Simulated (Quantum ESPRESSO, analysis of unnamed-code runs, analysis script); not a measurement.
# Calculated records

**Li2O (Fm-3m):H_O, transition levels from a 81-atom cell (Quantum ESPRESSO)**

The cell holds 81 atoms: 54 Li, 26 O and 1 H. Cell: a = 9.719 Å, b = 9.719 Å, c = 9.719 Å, α = 60.0°, β = 60.0°, γ = 60.0°. It derives from Li2O (space group Fm-3m). Nearest the centre at fractional (0.667, 0.333, 0.667): H72 at 0.52 Å, Li34 at 2.00 Å, Li40 at 2.01 Å, Li58 at 2.02 Å, Li68 at 2.04 Å, Li62 at 2.05 Å, Li44 at 2.06 Å, Li31 at 2.25 Å.

* method: Quantum ESPRESSO plane-wave DFT, PBEsol, GBRV 1.5 PBEsol potentials; relaxation of all atoms of a defect supercell (and 2 further levels or steps)
* program: Quantum ESPRESSO 7.5 and analysis script
* settings of one run: k points one point (1/4, 1/4, 1/4), cutoff 544.228 eV, 164 bands, valence H: 1.0, O: 6.0, Li: 3.0 e, potential kinds H: us, O: us, Li: us, pp set GBRV 1.5 PBEsol, ecut scale 0.9, twin task dl-61930493887f8bd0, cell from relaxed with Quantum ESPRESSO at this level in an earlier run
* cost: 4 runs, 14 min in all on 4 MPI ranks of Arm Neoverse V1, shared host (the runs of this entry)
* notes: The program’s warnings: the system is metallic, specify occupations. Of the steps between neighbouring charges, (+2/+1) (-0.73 eV) and (0/−1) (5.19 eV) lie outside the gap. Where such a step puts a carrier into a host band, it costs more at these k-points than at the band edge (no band-filling term is applied), and its value means little; where the carrier stays bound, the too small gap or a large relaxation puts the step outside. Limits: one k-point off the zone centre stands for the whole zone; PBEsol makes the gap too small and tends to spread out bound carriers.
* gap of the host: 4.89 eV
* formation energy at charge plus 1, Fermi level at the valence top, the exchanged atoms from their elements: 2.43 eV
* formation energy at charge 0, Fermi level at the valence top, the exchanged atoms from their elements: 7.10 eV

With Quantum ESPRESSO, H_O has (+1/0) at 4.67 eV from the valence top, in doubt (see the remarks), in a gap of 4.89 eV (charges −1 to +2 were run). The largest correction, 0.795 eV at charge +2, is 1.294 eV from the point charge and -0.499 eV from the shift.

[Hosts, paths, dates, database ids (printed as entryN), source tags and the programs' standing remarks are cut or masked in the printed files.]
